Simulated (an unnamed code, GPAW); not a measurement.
# Optical response of a layer of CuS (model structure), part 2 of 2

Aim: how much light one layer of CuS (model structure) absorbs, and at which energies. The cell was made here by substitution or stacking, whether or not such a phase is known. The cell is first relaxed with the unnamed code.

GPAW 26.7.0; DFT, LDA, plane-wave PAW (GPAW data sets), scalar-relativistic, RPA, optical limit.

So far: The structure; Relaxation.

## (3) Ground state

The self-consistent density comes first; it also tells whether there is a gap, which decides the occupations and the need for a Drude term.

This step: DFT, LDA, plane-wave PAW (GPAW data sets), scalar-relativistic, ground state (GPAW 26.7.0).

The cell differs from the one that the last finished run ended in (c 29.503 → 19.013 Å).

gs.py

```python
from ase import Atoms
from ase.dft.bandgap import bandgap
from gpaw import GPAW, PW, FermiDirac

atoms = Atoms(['Cu', 'Cu', 'S', 'S'],
              cell=[[3.719225750400, 0.000000000000, 0.000000000000],
                    [0.000000000000, 3.719225750400, 0.000000000000],
                    [0.000000000000, 0.000000000000, 19.012880890000]],
              scaled_positions=[[0.500000000000, 0.000000000000, 0.500000000000],
                                [1.000000000000, 0.500000000000, 0.500000000000],
                                [0.000000000000, 1.000000000000, 0.566399084000],
                                [0.500000000000, 0.500000000000, 0.433600916000]],
              pbc=[True, True, False])
atoms.calc = GPAW(mode=PW(450), xc='LDA', kpts={'size': (6, 6, 1), 'gamma': True},
                  occupations=FermiDirac(0.05), maxiter=150, txt='gs.txt')
print('energy (eV)', atoms.get_potential_energy())
print('Fermi level (eV)', atoms.calc.get_fermi_level())
print('valence electrons', atoms.calc.get_number_of_electrons())
print('gap (eV)', bandgap(atoms.calc, output=None)[0])
print('direct gap (eV)', bandgap(atoms.calc, direct=True, output=None)[0])
atoms.calc.write('gs.gpw')
```

Started as:

```sh
OMP_NUM_THREADS=1 python gs.py
```

Numbers of over 12 decimals in the logs are rounded to 6 here.

The log of the run:

```text
__  _  _
 | _ |_)|_||  |
 |__||  | ||/\| - 26.7.0

Versions:
  Python: 3.12.14
  ASE:    3.29.0
  Numpy:  2.5.5
  Scipy:  1.18.1
  Libxc:  7.0.0

Input parameters:
  mode=PW(ecut=450.000000),
  kpts=MonkhorstPack(size=(6, 6, 1), gamma=True),
  maxiter=150,
  occupations=Occupations(name='fermi-dirac', width=0.05, fixmagmom=False),
  xc=XC(name='LDA')

Diagonalizing LCAO Hamiltonian
Converting LCAO to pw mode
   .--------.
  /|        |
 * |        |
 | |        |
 | |        |
 | |        |
 | |        |
 | |        |
 | |        |
 | |        |
 | |        |
 | |        |
 S |        |
 |Cu  Cu    |
 | |   S    |
 | |        |
 | |        |
 | |        |
 | |        |
 | |        |
 | |        |
 | |        |
 | |        |
 | .--------.
 |/        /
 *--------*

Atoms  # Å, Bohr magnetons
|   | symbol |        x |        y |         z |    initial magnetic moments |
| 0 |     Cu | 1.859613 | 0.000000 |  9.506440 | ( 0.0000,  0.0000,  0.0000) |
| 1 |     Cu | 3.719226 | 1.859613 |  9.506440 | ( 0.0000,  0.0000,  0.0000) |
| 2 |      S | 0.000000 | 3.719226 | 10.768878 | ( 0.0000,  0.0000,  0.0000) |
| 3 |      S | 1.859613 | 1.859613 |  8.244003 | ( 0.0000,  0.0000,  0.0000) |

Unit cell  # Å
| periodic |        x |        y |         z |   lengths |    angles |
|      yes | 3.719226 | 0.000000 |  0.000000 |  3.719226 | 90.000000 |
|      yes | 0.000000 | 3.719226 |  0.000000 |  3.719226 | 90.000000 |
|       no | 0.000000 | 0.000000 | 19.012881 | 19.012881 | 90.000000 |

Number of symmetries: 8
Symmetry operations  # r_c * U_cc + t_c -> r_c
|   | kind |            matrix            |
| 0 |  E   |  1, 0, 0,  0, 1, 0,  0, 0, 1 |
| 1 |  σ   |  1, 0, 0,  0,-1, 0,  0, 0, 1 |
| 2 |  σ   |  0, 1, 0,  1, 0, 0,  0, 0, 1 |
| 3 |  C4  |  0, 1, 0, -1, 0, 0,  0, 0, 1 |
| 4 |  C4  |  0,-1, 0,  1, 0, 0,  0, 0, 1 |
| 5 |  σ   |  0,-1, 0, -1, 0, 0,  0, 0, 1 |
| 6 |  σ   | -1, 0, 0,  0, 1, 0,  0, 0, 1 |
| 7 |  C2  | -1, 0, 0,  0,-1, 0,  0, 0, 1 |

BZ-sampling:
  Number of BZ points: 36
  Number of IBZ points: 10

  Monkhorst-Pack size: [6, 6, 1]
  Monkhorst-Pack shift: [0.083333, 0.083333, 0.0]

K-points  # in reciprocal-cell coordinates
|   |                                coordinates |     weight |
| 0 | (  0.00000000,   0.00000000,   0.00000000) | 0.02777778 |
| 1 | (  0.16666667,   0.00000000,   0.00000000) | 0.11111111 |
| 2 | (  0.16666667,   0.16666667,   0.00000000) | 0.11111111 |
| 3 | (  0.33333333,   0.00000000,   0.00000000) | 0.11111111 |
| 4 | (  0.33333333,   0.16666667,   0.00000000) | 0.22222222 |
| 5 | (  0.33333333,   0.33333333,   0.00000000) | 0.11111111 |
| 6 | (  0.50000000,   0.00000000,   0.00000000) | 0.05555556 |
| 7 | (  0.50000000,   0.16666667,   0.00000000) | 0.11111111 |
| 8 | (  0.50000000,   0.33333333,   0.00000000) | 0.11111111 |
| 9 | (  0.50000000,   0.50000000,   0.00000000) | 0.02777778 |

Plane wave coefficients: 5737
Cutoff: 450.000000 eV

Spin-components: 1 (collinear spins)
Bands:           25
Projectors:      22
Spin-degeneracy: 2
Datatype:        complex128

Parallelization:
  kpt:    1
  domain: 1
  band:   1

Density:
  Valence electrons: 34.0
  Components: 1
  Grid points: [20 20 96]
  Charge: 0.0  # |e|

Potential:
  Grid points: [20 20 96]

species:
  Cu:
    name:    Copper
    id:
    Z:       29.0
    valence: 11
    core:    18
    charge:  0.0  # [|e|]
    compensation charges:
      type: gauss
      rc: 0.33  # [Å]
      lmax: 2
    cutoffs:
      filter: 2.06  # [Å]
      core: 2.43  # [Å]
    projectors
    | kind |    occ | energy [eV] | rcut [Å] |
    |   4s |  1.000 |      -4.857 |    1.164 |
    |   4p |  0.000 |      -0.783 |    1.164 |
    |   3d | 10.000 |      -5.324 |    1.058 |
    |    s |        |      22.354 |    1.164 |
    |    p |        |      26.429 |    1.164 |
    |    d |        |      21.887 |    1.058 |

    Using partial waves for Cu as LCAO basis

  S:
    name:    Sulfur
    id:
    Z:       16.0
    valence: 6
    core:    10
    charge:  0.0  # [|e|]
    compensation charges:
      type: gauss
      rc: 0.24  # [Å]
      lmax: 2
    cutoffs:
      filter: 1.77  # [Å]
      core: 1.66  # [Å]
    projectors
    | kind |    occ | energy [eV] | rcut [Å] |
    |   3s |  2.000 |     -17.278 |    0.974 |
    |   3p |  4.000 |      -7.106 |    0.979 |
    |    s |        |       9.933 |    0.974 |
    |    p |        |      20.105 |    0.979 |
    |    d |        |       0.000 |    0.900 |

    Using partial waves for S as LCAO basis

Reference energy: -111551.361982  # eV

eigensolver:
  PPCG
  Converge bands: occupied
  niter=2

density mixing:
  MSR1-Mixer
  Pratt-step length: 0.05
  Maximum mixing coefficient: 0.75
  Old densities: 10
  SVD Regularization: 0.005
  Good broyden scale: 1.0
  Trust region scale: 1.0
  Backstep threshold: 4.0
  History deletion threshold: 6.0
  Fourier metric: weight=20.0, sigma=0.015

occupation numbers:
  Fermi-Dirac:
    width: 0.0500  # eV

poisson solver:
  ecut: 3600.000000  # eV

xc functional:
  name: None

convergence criteria:
- Maximum [total energy] change in last 3 cyles: 0.0005 eV / valence electron
- Maximum integral of absolute [dens]ity change: 0.0001 electrons / valence electron
- Maximum integral of absolute [eigenst]ate change: 4e-08 eV^2 / valence electron
maximum number of iterations: 150

SCF iterations
|iter     |      energy | eigst |  dens |
|iter:   1||  -22.009651 | +0.66 |       |
|iter:   2||  -20.305700 | -0.67 | -0.91 |
|iter:   3||  -18.602069 | -0.61 | -1.04 |
|iter:   4||  -18.544460 | -1.94 | -1.60 |
|iter:   5||  -18.499232 | -2.53 | -1.72 |
|iter:   6||  -18.498558 | -2.77 | -2.13 |
|iter:   7||  -18.491548c| -3.08 | -2.35 |
|iter:   8||  -18.491487c| -4.72 | -3.19 |
|iter:   9||  -18.491484c| -5.81 | -3.66 |
|iter:  10||  -18.491488c| -6.58 | -4.05c|
|iter:  11||  -18.491488c| -7.70c| -4.73c|

Converged in 11 steps
Energy contributions relative to reference atoms: (reference = -111551.361982)

Energy contributions:
  Kinetic:          -7.211776
  Coulomb:           2.767429
  Zero:              0.250234
  External:          0.000000
  Xc:              -14.279459
  Entropy:          -0.035830
  Spinorbit:         0.000000
  ----------------------------
  Free energy:     -18.509403
  Extrapolated:    -18.491488

dipole moment: (-3.738441, 3.738440, 0.000015)  # |e|*Ang

Fermi level: -3.092
Eigenvalues  # (at kpt = [0.000, 0.000, 0.000])
| band index |      eig [eV] | occ [0-2] |
|          0 |       -17.076 |     2.000 |
|        ... |               |           |
|          7 |        -7.042 |     2.000 |
|          8 |        -7.042 |     2.000 |
|          9 |        -5.838 |     2.000 |
|         10 |        -5.601 |     2.000 |
|         11 |        -5.063 |     2.000 |
|         12 |        -5.039 |     2.000 |
|         13 |        -4.813 |     2.000 |
|         14 |        -4.813 |     2.000 |
|         15 |        -2.832 |     0.011 |
|         16 |        -2.316 |     0.000 |
|         17 |        -2.316 |     0.000 |
|         18 |         0.450 |     0.000 |
|         19 |         1.092 |     0.000 |
|         20 |         1.435 |     0.000 |
|         21 |         2.579 |     0.000 |
|         22 |         2.699 |     0.000 |
|        ... |               |           |
|         24 |         3.605 |     0.000 |

No gap
No difference between direct/indirect transitions
vacuum-level: 2.836  # V

--- standard output ---
energy (eV) -18.491488
Fermi level (eV) -3.091524
valence electrons 34.0
gap (eV) 0.0
direct gap (eV) 0.0
```

Read-outs, printed or worked out from the files:

| Property | Result |
| --- | --- |
| energy | -18.49 eV |
| Fermi energy | -3.092 eV |
| electrons | 34 |

There are states at the Fermi level within the smearing, so the occupations stay smeared and the carriers get a Drude term.

## (4) Bands for the response

At the fixed density, many empty bands are solved on the mesh of the response, since the spectrum sums over them.

This step: DFT, LDA, plane-wave PAW (GPAW data sets), scalar-relativistic, bands at fixed density (GPAW 26.7.0).

nscf.py

```python
from ase.dft.bandgap import bandgap
from gpaw import GPAW, FermiDirac

calc = GPAW('gs.gpw').fixed_density(kpts={'size': (24, 24, 1), 'gamma': True}, nbands=68, convergence={'bands': 62},
                                    occupations=FermiDirac(0.05), txt='nscf.txt')
print('gap (eV)', bandgap(calc, output=None)[0])
print('direct gap (eV)', bandgap(calc, direct=True, output=None)[0])
print('top band over the Fermi level (eV)', min(calc.get_eigenvalues(kpt=k)[61] for k in range(len(calc.get_ibz_k_points()))) - calc.get_fermi_level())
calc.write('full.gpw', mode='all')
```

Started as:

```sh
OMP_NUM_THREADS=1 python nscf.py
```

The log of the run:

```text
Diagonalizing LCAO Hamiltonian
Converting LCAO to pw mode
convergence criteria:
- Maximum integral of absolute [eigenst]ate change: 4e-08 eV^2 / valence electron
maximum number of iterations: 150

SCF iterations
|iter     |      energy | eigst |  dens |
|iter:   1||             | +3.46 |       |
|iter:   2||             | +2.20 |       |
|iter:   3||             | +1.34 |       |
|iter:   4||             | +0.31 |       |
|iter:   5||             | -0.42 |       |
|iter:   6||             | -1.07 |       |
|iter:   7||             | -1.61 |       |
|iter:   8||             | -2.16 |       |
|iter:   9||             | -2.66 |       |
|iter:  10||             | -3.21 |       |
|iter:  11||             | -3.64 |       |
|iter:  12||             | -4.11 |       |
|iter:  13||             | -4.49 |       |
|iter:  14||             | -4.89 |       |
|iter:  15||             | -5.23 |       |
|iter:  16||             | -5.60 |       |
|iter:  17||             | -6.01 |       |
|iter:  18||             | -6.40 |       |
|iter:  19||             | -6.72 |       |
|iter:  20||             | -7.14 |       |
|iter:  21||             | -7.42c|       |
SCF steps: 21
  __  _  _
 | _ |_)|_||  |
 |__||  | ||/\| - 26.7.0

Versions:
  Python: 3.12.14
  ASE:    3.29.0
  Numpy:  2.5.5
  Scipy:  1.18.1
  Libxc:  7.0.0

Input parameters:
  mode=PW(ecut=450.000000),
  convergence={'bands': 62},
  gpts=array([20, 20, 96]),
  kpts=MonkhorstPack(size=(24, 24, 1), gamma=True),
  maxiter=150,
  nbands=68,
  occupations=Occupations(name='fermi-dirac', width=0.05, fixmagmom=False),
  parallel={},
  xc=XC(name='LDA')

--- standard output ---
gap (eV) 0.0
direct gap (eV) 0.0
top band over the Fermi level (eV) 18.758750
```

## (5) Dielectric function, RPA

Transitions between filled and empty bands, summed over the zone, give the optical response, so mesh, band count and broadening shape it.

The induced potential is part of this response.

This step: DFT, LDA, plane-wave PAW (GPAW data sets), scalar-relativistic, RPA, optical limit (GPAW 26.7.0).

df.py

```python
from gpaw.response.df import DielectricFunction

df = DielectricFunction('full.gpw', frequencies={'type': 'nonlinear', 'domega0': 0.03, 'omega2': 8},
                        ecut=80,
                        eta=0.1,
                        nbands=62,
                        truncation='2D',
                        rate=0.05,
                        txt='df.txt')
for direction in ['x', 'z']:
    df.get_polarizability(xc='RPA', direction=direction, filename=f'df_{direction}.csv')
```

Started as:

```sh
OMP_NUM_THREADS=1 python df.py
```

The log of the run:

```text
Using integrator: PointIntegrator
NonLinearFrequencyDescriptor(from 0.000 to 34.796 eV, 415 points)
Nonperiodic BCs:  [False False  True]
Using integrator: PointIntegrator
NonLinearFrequencyDescriptor(from 0.000 to 34.796 eV, 415 points)
Nonperiodic BCs:  [False False  True]
Using integrator: PointIntegrator

Calculating chi0 body with:
    Ground state adapter containing:
    Number of spins: 1
    Number of kpoints: 576
    Number of irreducible kpoints: 91
    Number of completely occupied states: 14
    Number of partially occupied states: 18

    Linear response parametrization:
    q_c: [0.0, 0.0, 0.0]
    Number of frequency points: 415
    Planewave cutoff: 80.0
    Number of bands: 62
    Number of planewaves: 415
    Broadening (eta): 0.1

Integrating chi0 body.

Symmetries of q_c:
    Direct symmetries (Uq -> q): 8
    Indirect symmetries (TUq -> q): 8
In total 16 allowed symmetries.

91 groups of equivalent kpoints. 84.201389% reduction.

Integral kind: spectral function

Calculating chi0 optical extensions with:
    Ground state adapter containing:
    Number of spins: 1
    Number of kpoints: 576
    Number of irreducible kpoints: 91
    Number of completely occupied states: 14
    Number of partially occupied states: 18

    Linear response parametrization:
    Number of frequency points: 415
    Planewave cutoff: 80.0
    Number of bands: 62
    Number of planewaves: 415
    Broadening (eta): 0.1
Integrating chi0 head and wings.

Symmetries of q_c:
    Direct symmetries (Uq -> q): 8
    Indirect symmetries (TUq -> q): 8
In total 16 allowed symmetries.

91 groups of equivalent kpoints. 84.201389% reduction.

Integral kind: spectral function wings

Calculating drude chi0 with:
    Number of frequency points:415
    Plasma frequency decay rate: 0.05 eV

    Ground state adapter containing:
    Number of spins: 1
    Number of kpoints: 576
    Number of irreducible kpoints: 91
    Number of completely occupied states: 14
    Number of partially occupied states: 18

Symmetries of q_c:
    Direct symmetries (Uq -> q): 8
    Indirect symmetries (TUq -> q): 8
In total 16 allowed symmetries.

91 groups of equivalent kpoints. 84.201389% reduction.

Integral kind: intraband
Plasma frequency:
[[2.56-0.j 0.  +0.j 0.  -0.j]
 [0.  +0.j 2.56-0.j 0.  +0.j]
 [0.  -0.j 0.  +0.j 0.01-0.j]]
```

Numbers from this step:

| Quantity | Value |
| --- | --- |
| strongest absorbance peak | 6.720 eV |
| peak absorbance | 12.25 % |

Some rows of df_x.csv (energy; Re and Im without local fields; Re and Im with them):

```text
0.000000, 3972.322979, -0.000000, 3971.903135, -0.000000
0.460735, -44.318799, 14.207526, -44.524767, 14.129763
0.943989, -10.065105, 1.607411, -10.375235, 1.615479
1.451455, -2.824978, 0.501697, -3.163231, 0.490303
1.984998, 0.172501, 0.476782, -0.297272, 0.402664
2.546682, 0.839761, 1.749074, 0.617154, 1.356780
3.138794, -0.129277, 1.134122, -0.267978, 1.137760
3.763875, 1.007122, 0.309743, 0.714074, 0.297487
4.424758, 1.622902, 0.726496, 1.238755, 0.761182
5.124608, 2.147788, 1.647484, 1.585790, 1.436070
5.866977, 2.022857, 2.857947, 1.442485, 2.107945
6.655862, 0.143052, 4.061327, 0.646535, 3.219409
7.495775, -0.378742, 1.929677, -0.349217, 1.567974
8.391833, 0.371678, 2.161232, 0.344211, 1.587349
9.349861, -0.790611, 2.788973, -0.109163, 2.280496
10.376517, -1.506832, 1.282291, -1.243344, 1.327475
11.479449, -0.910909, 0.794897, -0.754242, 0.635248
12.667487, -0.845290, 0.632948, -0.647428, 0.558373
13.950874, -0.704925, 0.448770, -0.542851, 0.439451
15.341572, -0.626024, 0.357966, -0.482336, 0.421059
16.853625, -0.565932, 0.282158, -0.421573, 0.332560
18.503643, -0.484023, 0.213455, -0.349751, 0.286818
```

Table of absorbance of the free sheet, E ∥ x by photon energy; read off at these points:

```csv
photon energy (eV),"absorbance of the free sheet, E ∥ x (%)"
0.50,3.54
1.00,0.848
1.50,0.433
2.00,0.536
2.50,2.03
2.78,3.22
3.00,3.06
3.50,0.876
4.00,0.943
4.50,2.04
5.00,4.44
5.50,5.31
6.00,7.25
6.50,10.9
6.71,12.2
7.00,10.2
7.50,6.96
8.00,6.36
8.50,8.37
9.00,9.57
9.42,12.1
9.50,11.8
10.00,11.7
10.50,7.66
11.00,5.77
11.50,4.53
11.71,5.56
12.00,4.94
12.50,4.30
13.00,4.33
13.50,3.94
14.00,3.75
14.50,3.77
15.00,3.99
15.50,3.84
16.00,3.27
16.50,3.48
17.00,3.44
17.50,3.07
18.00,2.78
18.50,3.26
```

The Im polarisability per area has structure finer than the step of the table below, so its rows give means over 0.5 eV, whole bins alone (the curve runs from 0.305 to 18.7 eV). Peaks (eV: height): E ∥ x 2.78: 1.88, 6.71: 3.28, 9.42: 2.30; E ∥ z 2.59: 0.150, 15.44: 0.407, 18.50: 0.516.

The Im polarisability per area by photon energy; means over each step:

```csv
photon energy (eV),E ∥ x (Å),E ∥ z (Å)
1.0,1.60,0.00483
1.5,0.477,0.00543
2.0,0.527,0.0137
2.5,1.36,0.103
3.0,1.50,0.0265
3.5,0.500,0.00606
4.0,0.454,0.00492
4.5,0.809,0.00992
5.0,1.39,0.0226
5.5,1.68,0.0346
6.0,2.08,0.0647
6.5,2.91,0.0744
7.0,2.57,0.0905
7.5,1.66,0.0863
8.0,1.37,0.0976
8.5,1.68,0.134
9.0,1.92,0.130
9.5,2.21,0.106
10.0,2.00,0.110
10.5,1.25,0.115
11.0,0.868,0.112
11.5,0.689,0.166
12.0,0.692,0.184
12.5,0.582,0.183
13.0,0.545,0.185
13.5,0.476,0.201
14.0,0.436,0.255
14.5,0.419,0.272
15.0,0.434,0.348
15.5,0.406,0.389
16.0,0.344,0.377
16.5,0.339,0.336
17.0,0.327,0.330
17.5,0.287,0.366
18.0,0.255,0.438
```

Re polarisability per area against photon energy:

```csv
photon energy (eV),E ∥ x (Å),E ∥ z (Å)
1,-9.03,0.330
2,-0.232,0.364
3,-0.144,0.280
4,1.15,0.330
5,1.58,0.364
6,1.31,0.382
7,-0.459,0.364
8,-0.0413,0.379
9,-1.0e-4,0.339
10,-1.10,0.376
11,-1.07,0.410
12,-0.763,0.388
13,-0.619,0.419
14,-0.539,0.439
15,-0.475,0.455
16,-0.462,0.358
17,-0.425,0.356
18,-0.382,0.391
```

## (6) Summary of results

| Quantity | Value |
| --- | --- |
| strongest absorbance peak | 6.72 eV |
| peak absorbance | 12.3 % |

In words: At this level (LDA, RPA) the CuS sheet is metallic or nearly so and absorbs 1.4 % of green light at normal incidence. In the base run the highest peak of the absorbance, the carriers’ rise at the lowest energies apart, is 12.3 % of normally incident light, at 6.72 eV (E ∥ x, up to 19 eV). The carriers' damping of 0.05 eV is typed, not computed; it shapes the response at the lowest energies. The run has no spin polarisation; magnetic order or correlation, untested here, could change the spectrum. The sum runs over mesh points, so small or evenly spaced maxima can still be ripples of the mesh. The curves end at 19 eV, about where the summed bands run out. GPAW gives the polarisability directly, with the Coulomb interaction cut off across the sheet. In this version of GPAW the matrix elements of the optical limit are incomplete, which can lower ε − 1 by up to a tenth where first-row anions or d states rule, and shift it by more in d metals. GPAW's carrier term has the form −ωp²/(ω + i·rate)², which damps like twice the rate and fails at low energy, so the curves leave the lowest energies out.

[Machine, clock and banner lines and Python warnings are left out of the logs.]

[Logs are printed without paths, hosts, clocks, repeated set-up lines and the standing remarks that a program may print on its own settings, such as how far it seeks lower states.]

[Hosts, paths, dates, database ids (printed as entryN), source tags and the programs' standing remarks are cut or masked in the printed files.]
